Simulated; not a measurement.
# Zero-point energy, heat capacity and entropy of LaTe at 100 K from a 2×2×2 phonon mesh

## What is wanted

A thermal model of rocksalt LaTe at 100 K needs the lattice heat capacity and entropy, and a comparison of phase energies needs the zero-point energy. All three follow from the phonon frequencies. The question is whether the frequencies at the zone centre and at the zone-boundary points of a 2×2×2 mesh are enough, or whether the whole Brillouin zone must be sampled.

| quantity | symbol | value | unit | origin |
| --- | --- | --- | --- | --- |
| temperature | T | 100 | K | chosen condition |
| atoms in the cell | n | 2 | – | from the cell |

Constants: 0.12398 meV per cm⁻¹; R = 8.3145 J/(mol K).

## From the zone integral to three points

In a harmonic crystal each mode is an independent oscillator, and every thermodynamic function is a zone average of a function of its frequency. With wavenumber ν̃ and

x = ħω/(k_B T) = hcν̃/(k_B T) = (1.4388 cm K) ν̃/T,

one mode contributes

zero-point energy: ½ħω = ½hcν̃

heat capacity: k_B x²eˣ/(eˣ − 1)²

entropy: k_B [x/(eˣ − 1) − ln(1 − e⁻ˣ)]

The main approximation is to replace the zone integral by a sum over eight points. Symmetry leaves three distinct ones: the zone centre Γ (once), L (four times) and X (three times). For a function f of the frequency, the average per atom is

⟨f⟩ = [1·Σf(Γ) + 4·Σf(L) + 3·Σf(X)]/(8n)

This is the crystal folded into a supercell of eight primitive cells, with 16 atoms and 48 modes.

Computed frequencies (cm⁻¹) at the irreducible points of the 2×2×2 mesh; q in units of the reciprocal lattice vectors; no macroscopic field at q = 0, where the three acoustic modes are set to zero (computed: unnamed code, DFT PBEsol, scalar-relativistic, plane waves, PAW; PAW set soft_1):

| q | points in the star | mode 1 | mode 2 | mode 3 | mode 4 | mode 5 | mode 6 |
| --- | --- | --- | --- | --- | --- | --- | --- |
| (0, 0, 0) | 1 | 0 | 0 | 0 | 156.4 | 156.4 | 156.4 |
| (0, 0, 0.5) | 4 | 89.91 | 100.3 | 100.3 | 117.6 | 117.6 | 124.1 |
| (0, 0.5, 0.5) | 3 | 45.76 | 45.76 | 46.00 | 146.7 | 149.5 | 149.5 |

The rows are Γ, L and X in that order. LaTe is a metal, so its conduction electrons screen the macroscopic field that would split the optical modes at Γ in a polar insulator. The threefold optical frequency is therefore the appropriate one.

The runs behind the computed values (settings):

| task | program | k mesh | q mesh or supercell | cutoff | occupations | volume an atom (Å³) | gap on the mesh (eV) |
| --- | --- | --- | --- | --- | --- | --- | --- |
| phonons by linear response | unnamed code | 12×12×12 | 4×4×4 | 420 eV | methfessel-paxton 0.2 eV | 32.610 | none |

The three acoustic modes at Γ need a decision. On this mesh they stand for the whole region of long waves around the zone centre, one eighth of the zone. Their zero-point energy is zero. Their heat capacity tends to k_B each as x → 0. Their entropy diverges as −ln x at the point itself, although its integral over the surrounding region is finite, so they must be left out of the entropy sum.

## Working

Sums over the modes of non-zero frequency at each point, with x = 1.4388 ν̃/T (arithmetic):

| points in the star | Σ ν̃ (cm⁻¹) | Σ C/k_B | Σ S/k_B |
| --- | --- | --- | --- |
| 1 | 469.3 | 1.999 | 1.129 |
| 4 | 649.8 | 4.914 | 3.955 |
| 3 | 583.2 | 4.971 | 5.536 |

The first wavenumber sum differs by one in its last digit from three times the printed frequency, which is a rounding effect.

**Zero-point energy per atom**

E₀ = ½hc [1·Σν̃(Γ) + 4·Σν̃(L) + 3·Σν̃(X)]/(8n)

E₀ = 0.5 × 0.12398 meV cm × (1 × 469.3 + 4 × 649.8 + 3 × 583.2) cm⁻¹/(8 × 2) = 18.67 meV

**Heat capacity per mole of atoms**

Without the zero-frequency modes:

C′ = 8.3145 J/(mol K) × (1 × 1.999 + 4 × 4.914 + 3 × 4.971)/(8 × 2) = 19.00 J/(mol K)

With those three modes counted as classical:

C_V = C′ + 3R/(8n) = 19.00 + 3 × 8.3145/(8 × 2) = 20.56 J/(mol K)

**Entropy per mole of atoms**

The sum covers 45 of the 48 modes. Scaling it by 48/45 gives the missing three the average entropy of the others:

S = 8.3145 J/(mol K) × (1 × 1.129 + 4 × 3.955 + 3 × 5.536)/(8 × 2) × 48/45 = 18.60 J/(mol K)

For a mole of LaTe formula units, the heat capacity and entropy are twice these values.

| step | symbol | value | unit |
| --- | --- | --- | --- |
| zero-point energy an atom | Z | 18.67 | meV |
| heat capacity a mole of atoms, zero-frequency modes dropped | C' | 19.00 | J/(mol K) |
| heat capacity with the three acoustic modes at q = 0 counted as classical | C_V | 20.56 | J/(mol K) |
| entropy a mole of atoms, renormalised to 3N modes | S | 18.60 | J/(mol K) |

## How far the small mesh can be trusted

The reference is a sum over a dense mesh, interpolated from a 4×4×4 phonon mesh at the same level of theory. It is itself computed and harmonic, so the comparison tests the sampling of the zone and not the frequencies.

| quantity | this estimate | held against | unit | estimate less reference |
| --- | --- | --- | --- | --- |
| zero-point energy, against the sum over a dense mesh interpolated from the 4×4×4 mesh | 18.67 | 19.07 (a) | meV | −0.40 (−2.1 %) |
| heat capacity without the zero-frequency modes, against the sum over a dense mesh interpolated from the 4×4×4 mesh | 19.00 | 20.54 (a) | J/(mol K) | −1.5 (−7.5 %) |
| heat capacity with them, against the sum over a dense mesh interpolated from the 4×4×4 mesh | 20.56 | 20.54 (a) | J/(mol K) | +0.020 (+0.1 %) |
| entropy, against the sum over a dense mesh interpolated from the 4×4×4 mesh | 18.60 | 19.97 (a) | J/(mol K) | −1.4 (−6.9 %) |

(a) Full calculation: unnamed code, DFT PBEsol, scalar-relativistic, plane waves, PAW; PAW set soft_1.

The heat capacity agrees with the reference once the acoustic modes at Γ are counted; dropping them makes it 7.5 % too low. The zero-point energy is 2.1 % low and the entropy 6.9 % low.

The two remaining misses have different main causes. The zero-point energy is low chiefly because of the three upper branches. Their frequencies are lowest at L, which carries half the weight of the mesh, so their average comes out too low; the full calculation shows that this makes up about three quarters of the miss. The zeros at Γ matter less here, because the high acoustic frequencies at L largely make up for them in the average.

The entropy is low because the long acoustic waves are missing. For small x the mode entropy becomes k_B(1 − ln x), because x/(eˣ − 1) → 1 and 1 − e⁻ˣ → x. Take roughly 35 cm⁻¹, below the lowest modes at X, as an illustrative wavenumber for these waves. Then x is about 0.5 and the entropy about 1.7 k_B, whereas the scaling assigned each missing mode only about 0.75 k_B. For three modes among 16 atoms the difference is roughly 1.5 J/(mol K), close to the actual miss of 1.4 J/(mol K). The full calculation shows that the deficit does lie in the three lower branches; the upper three err slightly the other way.

## Answer and limiting input

The 2×2×2 mesh is sufficient for the heat capacity at 100 K, provided the acoustic modes at Γ are kept, and for a zero-point energy good to about 2 %. It is not sufficient for an entropy better than about 7 %. A shifted mesh that avoids Γ, or interpolation from a denser phonon mesh, removes the need to guess the missing entropy.

For real LaTe, the accuracy of the frequencies also matters. A common error of 5 % is a reasonable rough allowance for this level of theory, and its effect differs among the three results:

- The zero-point energy is proportional to the frequencies, so it shifts by 5 %, or about 0.9 meV per atom.
- The entropy depends only on ω/T, and T dS/dT = C_V. Raising all frequencies by a small fraction δ therefore lowers S by C_V δ, here about 1 J/(mol K).
- The heat capacity of a mode is k_B(1 − x²/12) for small x. Its shortfall from the classical limit, about 4 J/(mol K) in total, thus grows roughly as the square of the frequencies and changes by about 0.4 J/(mol K).

The frequency scale therefore limits the zero-point energy and the heat capacity, while the missing long acoustic waves are the larger doubt in the entropy. Measured phonon frequencies, above all those of the low branches, would reduce the first doubt. Calorimetry would test the heat capacity and entropy, after allowance for the conduction electrons and thermal expansion.

Measured cost of this study's runs, whether or not they are used above (PBEsol, LaTe, 2 atoms, k-mesh 12×12×12, cutoff 420 eV), all on 4 threads of Arm Neoverse V1, shared host:

| run | q-mesh | runs | wall time |
| --- | --- | --- | --- |
| cell relaxation | – | 2 | 6.1 to 6.3 s each |
| DFPT phonons | 4×4×4 | 1 | 9.4 min |

[Starting structures of one or more of these runs were taken from the Crystallography Open Database.]
